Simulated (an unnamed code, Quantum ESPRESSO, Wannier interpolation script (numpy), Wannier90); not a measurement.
# Do two codes agree on the Hall response of GaFe3?, part 2 of 2

Aim: run one cell of GaFe3 through two programs and see how far the Hall conductivities agree.

unnamed code, and Quantum ESPRESSO with Wannier90; PBE, plane waves, spinors with spin–orbit coupling; Wannier interpolation.

So far, Hall vector (S/cm): step 4 (Berry-phase sums) -547.

**7. Overlaps, projections and spin matrices**

Level of this step: PBE plane-wave DFT on spinors with spin-orbit coupling, PseudoDojo norm-conserving fully relativistic potentials; Wannier functions (Quantum ESPRESSO).

Overlaps between neighbouring points give spreads and the position operator; the spin matrices serve the spin current.

pw2wan.in

```
&inputpp
  outdir = './tmp', prefix = 'w', seedname = 'w'
  write_mmn = .true., write_amn = .true., write_spn = .true., spn_formatted = .true.
/
```

Command:

```
$ OMP_NUM_THREADS=1 mpirun -n 8 pw2wannier90.x -in pw2wan.in > pw2wannier90.out
```

The log of the run:

```text
[excerpt: banner, timings and solver notes left out]
[banner, memory and clock lines left out]
     Reading nscf_save data
     ./tmp/w.save/
     IMPORTANT: XC functional enforced from input :
     Exchange-correlation= PBE
                           (   1   4   3   4   0   0   0)
     Any further DFT definition will be discarded
     Please, verify this is what you really want
     Reading collected, re-writing distributed wavefunctions
      Spin CASE ( non-collinear )
  Wannier mode is: standalone
  -----------------
  *** Reading nnkp
  -----------------
[...]
0.000000    0.000000    0.000000  1  1  1    1.000000
[... cut ...]
  *** Compute  A projections
  Number of local k points =       64
  AMN calculated
  ---------------
  *** Compute  M
  ---------------
  Number of local k points =       64
  MMN calculated
  ------------------
  *** Compute  Spin
  ------------------
  Number of local k points =       64
  SPIN calculated
  *** Orbital terms are not computed
  *** SHC terms are not computed
  ----------------
  *** Write bands
  ----------------
  *** Plot info is not printed
  *** Parity info is not printed
  ------------
  *** Stop pp
  ------------
     Internal routines:
     Internal routines:
```

**8. Wannier90**

The subspace is chosen for smoothness across the zone with the frozen states kept; with no localisation steps the functions are the projections of the trial orbitals on that subspace.

w.win

```
num_wann = 62
num_bands = 126
exclude_bands = 1-34
dis_win_max = 61.48
dis_froz_max = 20.68
dis_num_iter = 100
dis_conv_tol = 1e-7
dis_mix_ratio = 0.8
num_iter = 0
conv_tol = 1e-6
conv_window = 4
num_print_cycles = 50
guiding_centres = true
spinors = true
spn_formatted = true
write_u_matrices = true
begin projections
f=0.000000,0.000000,0.000000:s;p
f=0.500000,0.500000,0.500000:s;p;d
f=0.750000,0.750000,0.750000:s;p;d
f=0.250000,0.250000,0.250000:s;p;d
end projections
begin unit_cell_cart
ang
 0.00000000 2.89159400 2.89159400
 2.89159400 0.00000000 2.89159400
 2.89159400 2.89159400 0.00000000
end unit_cell_cart
begin atoms_frac
Ga 0.00000000 0.00000000 0.00000000
Fe 0.50000000 0.50000000 0.50000000
Fe 0.75000000 0.75000000 0.75000000
Fe 0.25000000 0.25000000 0.25000000
end atoms_frac
mp_grid = 4 4 4
begin kpoints
 0.0000000000 0.0000000000 0.0000000000
 0.0000000000 0.0000000000 0.2500000000
 0.0000000000 0.0000000000 0.5000000000
 ... (the rest of the uniform mesh)
end kpoints
```

Command:

```
$ OMP_NUM_THREADS=1 mpirun -n 8 wannier90.x w > wannier90.out
```

The log of the run:

```text
[excerpt: banners, tables of k-points and intermediate centres left out]
                                    SYSTEM
                                    ------
                              Lattice Vectors (Ang)
                    a_1     0.000000   2.891594   2.891594
                    a_2     2.891594   0.000000   2.891594
                    a_3     2.891594   2.891594   0.000000
                   Unit Cell Volume:      48.35506  (Ang^3)
                        Reciprocal-Space Vectors (Ang^-1)
                    b_1    -1.086457   1.086457   1.086457
[...]
 All done: wannier90 exiting
```

Wannier90's subspace iteration was stopped at its cap, which is common practice; the check of the interpolation is the first test of the model.

Numbers from this step:

| Item | Value |
| --- | --- |
| gauge-invariant spread | 38.58 Å² |
| diagonal spread | 0.001094 Å² |
| off-diagonal spread | 31.02 Å² |
| total spread | 69.59 Å² |

Interpolated by postw90 (geninterp) along a path through the zone, the model misses the run's bands near the Fermi energy by 11 meV r.m.s. (126 meV at most).

**9. Sums over the zone**

The same sums are made on Wannier90's model.

A script takes Wannier90's subspace and gauge as they are, with no iterations of its own, and reads the exact spin matrices. Pairs of states closer than 0.02 eV are damped in the spin and orbital sums (the key broadening serves the optics alone). Meshes are rounded to multiples of the Wannier mesh, and the results are averaged over the point group, which imposes its zeros and equalities. The key l_leaves_out drops the listed p shells from the orbital operator. Vectors are given as (σ_yz, σ_zx, σ_xy). The axis is that of the majority spin, which the programs print as a positive magnetization (up less down electrons); the magnetic moment of electrons points against their spin, so papers that count along it give the other sign.

berry.in

```
seed = w
model = wannier90
reduce_mesh = true
fermi_energy = 17.68163
temperature = 300
threads = 8
electrons = 27
moments = -0.046 -0.046 -0.046  1.433 1.433 1.433  1.270 1.270 1.270  1.270 1.270 1.270
meshes = 20 20 20  40 40 40  64 64 64
outer_window = 7.12 61.48
frozen_window = 7.12 20.68
l_leaves_out = 4 7 10  # p shells of the metals
broadening = 0.1
plane = -0.5 -0.5 -0.0  1 0 0  0 1 0
plane_points = 61
node_window = 0.2
node_mesh = 10
```

Command:

```
$ python berry.py berry.in
```

The log of the run:

```text
Wannier interpolation of Berry-phase quantities

 bands 126, functions 62, k-points 64 (4 4 4), neighbours 8
 states in the outer window: 110 to 125; frozen: 32 to 38
 subspace: Omega_I = 38.5758 A^2 [...]; least singular value of the projections 2.69e-01; [...]; share on the trial orbitals 0.9781
 total spread 69.5933 A^2
   n      centre (A)                     spread (A^2)
   1    0.0000    0.0000    0.0000     1.2906
   2    0.0000    0.0000    0.0000     1.2814
   3    0.0000    0.0000    0.0000     1.3381
   4    0.0000    0.0000    0.0000     1.3277
   5    0.0000    0.0000    0.0000     1.3381
   6    0.0000    0.0000    0.0000     1.3277
[...]
sums are averaged over 12 operations of the point group (6 with time reversal)
 Fermi level of the model for 27 electrons at 300 K: 17.6466 eV (-35 meV from the typed one)
 model ready after 22 s

 anomalous Hall conductivity at the Fermi level (S/cm)
   mesh            T = 0: yz          zx          xy    |  T: yz          zx          xy       seconds   points summed
   20   20   20       -554.6      -554.6      -554.6  |      -558.5      -558.5      -558.5      25.8      8000
   40   40   40       -687.7      -687.7      -687.7  |      -570.8      -570.8      -570.8      23.5      7424
   64   64   64       -692.8      -692.8      -692.8  |      -582.2      -582.2      -582.2      81.8     26688
 mesh 20 20 20: spin Hall z:xy x:yz y:zx    -123.8    -123.8    -123.8; orbital    1718.5    1718.5    1718.5; Nernst   0.185   0.185   0.185
 mesh 40 40 40: spin Hall z:xy x:yz y:zx    -130.1    -130.1    -130.1; orbital    1721.1    1721.1    1721.1; Nernst  -0.387  -0.387  -0.387
 mesh 64 64 64: spin Hall z:xy x:yz y:zx    -123.3    -123.3    -123.3; orbital    1718.8    1718.8    1718.8; Nernst   0.117   0.117   0.117
 largest part removed by the averaging on the shifted mesh 20 20 20 (noise of model and mesh): ahc 43, shc 53, ohc 32

 at the Fermi level, T = 300 K: states below 27.000, density of states 4.574 /eV a cell
 anomalous Nernst conductivity yz zx xy (A/(m K)):     0.117     0.117     0.117
 plasma energies xx yy zz (eV):    4.884    4.884    4.884
 spin moment of the model (muB):    3.838    3.838    3.838
 orbital moment about the atoms (muB):   0.1471   0.1471   0.1471
 spin Hall conductivity ((hbar/e) S/cm); rows current, columns field
   x         0.0     -111.6      111.6
           140.5       23.5     -123.3
          -140.5      123.3      -23.5
   y       -23.5     -140.5      123.3
           111.6        0.0     -111.6
          -123.3      140.5       23.5
   z        23.5     -123.3      140.5
           123.3      -23.5     -140.5
          -111.6      111.6        0.0
 orbital (atom-centred) Hall conductivity ((hbar/e) S/cm); rows current, columns field
   x         0.0       10.5      -10.5
             4.2       12.2     1718.8
            -4.2    -1718.8      -12.2
   y       -12.2       -4.2    -1718.8
           -10.5        0.0       10.5
          1718.8        4.2       12.2
   z        12.2     1718.8        4.2
         -1718.8      -12.2       -4.2
            10.5      -10.5        0.0
[...]
curvature map on 61 x 61 points: largest |Omega| x y z (A^2)      663.7      663.7      653.8

 touching points of neighbouring bands within 0.2 eV: 40 found (48 s; the search isn't exhaustive)
    k (fractional)              lower band  E-EF (eV)  Chern number
  -0.3972  -0.3972   0.0416       28      -0.037 line or unresolved
  -0.3972   0.0416  -0.3972       28      -0.037 line or unresolved
   0.0416  -0.3972  -0.3972       28      -0.037 line or unresolved
  -0.2169   0.2197   0.2197       27      -0.001 line or unresolved
   0.2197  -0.2169   0.2197       27      -0.001 line or unresolved
   0.2197   0.2197  -0.2169       27      -0.001 line or unresolved
   0.4298   0.4298   0.0308       29      -0.009 line or unresolved
   0.4298   0.0308   0.4298       29      -0.009 line or unresolved
   0.0308   0.4298   0.4298       29      -0.009 line or unresolved
  -0.4065   0.0973  -0.3284       29      -0.021 line or unresolved
   0.0973  -0.3284  -0.4065       29      -0.021 line or unresolved
  -0.4065  -0.3284   0.0973       29      -0.021 line or unresolved
  -0.3284  -0.4065   0.0973       29      -0.021 line or unresolved
  -0.3284   0.0973  -0.4065       29      -0.021 line or unresolved
   0.0973  -0.4065  -0.3284       29      -0.021 line or unresolved
  -0.1306  -0.3544  -0.3544       26       0.121 line or unresolved
  -0.3544  -0.1306  -0.3544       26       0.121 line or unresolved
  -0.3544  -0.3544  -0.1306       26       0.121 line or unresolved
   0.0158  -0.4351  -0.2407       27      -0.022 line or unresolved
   0.0158  -0.2407  -0.4351       27      -0.022 line or unresolved
  -0.4351  -0.2407   0.0158       27      -0.022 line or unresolved
  -0.2407   0.0158  -0.4351       27      -0.022 line or unresolved
  -0.4351   0.0158  -0.2407       27      -0.022 line or unresolved
  -0.2407  -0.4351   0.0158       27      -0.022 line or unresolved
   0.1491  -0.2653   0.1491       27       0.073 line or unresolved
   0.1491   0.1491  -0.2653       27       0.073 line or unresolved
  -0.2653   0.1491   0.1491       27       0.073 line or unresolved
  -0.0973   0.4065   0.3284       29      -0.021 line or unresolved
   0.3284   0.4065  -0.0973       29      -0.021 line or unresolved
   0.3284  -0.0973   0.4065       29      -0.021 line or unresolved
   0.4065  -0.0973   0.3284       29      -0.021 line or unresolved
  -0.0973   0.3284   0.4065       29      -0.021 line or unresolved
   0.4065   0.3284  -0.0973       29      -0.021 line or unresolved
  -0.4915   0.0822   0.3711       26      -0.161 line or unresolved
  -0.4915   0.3711   0.0822       26      -0.161 line or unresolved
   0.3711   0.0822  -0.4915       26      -0.161 line or unresolved
   0.0822   0.3711  -0.4915       26      -0.161 line or unresolved
   0.0822  -0.4915   0.3711       26      -0.161 line or unresolved
   0.3711  -0.4915   0.0822       26      -0.161 line or unresolved
  -0.2863  -0.2863   0.4112       26      -0.140 line or unresolved

 done after 239 s
```

Wall time 4 min (8 threads); peak memory 0.98 GiB; 20 min of CPU time.

Counting electrons on the dense mesh moves the Fermi energy by -35 meV from the typed one; the mesh and smearing of the self-consistent run and the miss of the model all enter. All sums of the script use the moved value.

The model follows the run's bands within 1.5 eV of the Fermi energy to 11 meV r.m.s. and 126 meV at worst, inside the 50 and 400 meV that were set as limits.

On the meshes from coarse to fine the Hall conductivity along the spin axis at 300 K reads -967, -989 and -1008 S/cm. The last step changes it by about 2 %, in the same direction as the step before and not much less, so it is still drifting.

**10. The two chains compared**

Potentials: norm-conserving in the unnamed code, norm-conserving in Quantum ESPRESSO (the same PseudoDojo files). Cutoffs 980 and 1047.6 eV, self-consistent meshes 6×6×6 and 6×6×6, smearing 0.05 and 0.05 eV.

```tsv
quantity	unnamed code	Quantum ESPRESSO
Hall conductivity along the spin axis (S/cm)	-947	-1008
miss along the path near the Fermi energy, r.m.s. (eV)	0.009012	0.0112
```

The runs together, line yz. Anomalous Hall conductivity, yz against shift of the Fermi energy, zero at the neutral filling:

```tsv
shift of the Fermi energy (eV)	unnamed code (S/cm)	Quantum ESPRESSO (S/cm)
-1.50	-308	-313
-1.40	-93.7	-46.7
-1.35	-124	-80.4
-1.25	-36.6	13.8
-1.20	-116	-78.5
-1.10	-129	-139
-1.00	58.6	-1.9
-0.95	234	-29.5
-0.85	-79.3	-238
-0.75	-688	-681
-0.70	-911	-842
-0.60	-681	-712
-0.55	-392	-413
-0.45	-348	-350
-0.35	-486	-482
-0.30	-437	-487
-0.20	-71.1	-96.6
-0.10	-284	-301
-0.05	-448	-496
0.00	-547	-582
0.05	-544	-522
0.10	-460	-386
0.20	-230	-215
0.30	-210	-201
0.35	-226	-208
0.45	-71.7	-68.8
0.55	-35.3	-26
0.60	-29.3	-29.7
0.70	-18.9	-46.3
0.75	-9	-44.9
0.85	-21.5	-27.3
0.95	-32.4	-56.8
1.00	-22.5	-40.4
1.10	-32.3	-38.1
1.20	-20.6	8.3
1.25	38.4	55.3
1.35	152	129
1.40	323	298
1.50	520	545
```

**11. By hand**

The volume an atom is 12.09 Å³, and its cube root, d = 2.30 Å, serves as a length scale. One conductance quantum over that length gives (e²/h)/d = 3.874×10⁻⁵ S / 2.30×10⁻⁸ cm = 1684 S/cm. The computed -1008 S/cm is -0.60 of that. For a sample with a resistivity of 50 μΩ cm (σ = 2×10⁴ S/cm, a value assumed for the example) the Hall angle would be -1008/20000 = -5.0 %.

**12. Outcome**

* Hall conductivity along the spin axis, the unnamed code: -947 S/cm
* Hall conductivity along the spin axis, Quantum ESPRESSO: -1008 S/cm

What this shows: The Hall conductivities, -947 and -1008, differ by 6.1 % of the larger, about the size of the last mesh step (58). A shift of the Fermi energy by ±0.1 eV moves the largest component of the unnamed-code model between -547 and -284 S/cm, so doping, disorder or another functional can change it much. Leaving out the off-diagonal position elements (the tight-binding limit) moves the Hall vector by 0.22 %. Over the scan the two curves (yz) lie furthest apart at a shift of -0.90 eV (345 against -128), which is 48 % of the larger curve's peak. Both models are summed by one script on like meshes, so this tests the states and the Wannier functions, not the sum. The spin operators differ too: projected for the unnamed code, exact for Quantum ESPRESSO. postw90, at 0 K, on coarse meshes and at the typed Fermi energy (+35 meV from the one used above), gives a Hall vector of (-490, -490, -490) S/cm on 20×20×20; sums at 0 K on such meshes scatter, so these are rough checks. The self-consistent runs give net moments of 6.61 and 6.60 μB a cell. No headline spin Hall value is taken, since the listed components don't have their spin along these moments. Only the intrinsic part is computed; wherever there are carriers, scattering adds side-jump and skew parts of either sign. The typed magnetic state was kept.

Computed beside measured (sizes) at 200 K:

```tsv
run	computed (A/(m K))	measured	ratio
unnamed code	0.798	5.2	0.15
Quantum ESPRESSO	0.284	5.2	0.05
```

Verdict: The last run gives 0.05 of the measured value, a clear miss. The computed Nernst values are in doubt, as told above, and sizes hide their signs. Measured values hold side-jump and skew-scattering parts, disorder and temperature, and differ between samples; the intrinsic part is sensitive to where the functional puts states near the Fermi energy.

[Logs and program files are shortened in this print: banners, set-up blocks, solver, clock and traceback lines can be left out without a mark of their own.]

[Logs are printed without paths, hosts, clocks, repeated set-up lines and the standing remarks that a program may print on its own settings, such as how far it seeks lower states.]

[Hosts, paths, dates, database ids (printed as entryN), source tags and the programs' standing remarks are cut or masked in the printed files.]

[Where a cell is said to come from a database of computed structures, the database is the Materials Project.]

[Lattice constants of own cells that a recipe calls measured were typed without a cited source.]

[This study's Quantum ESPRESSO runs used version 7.5.]
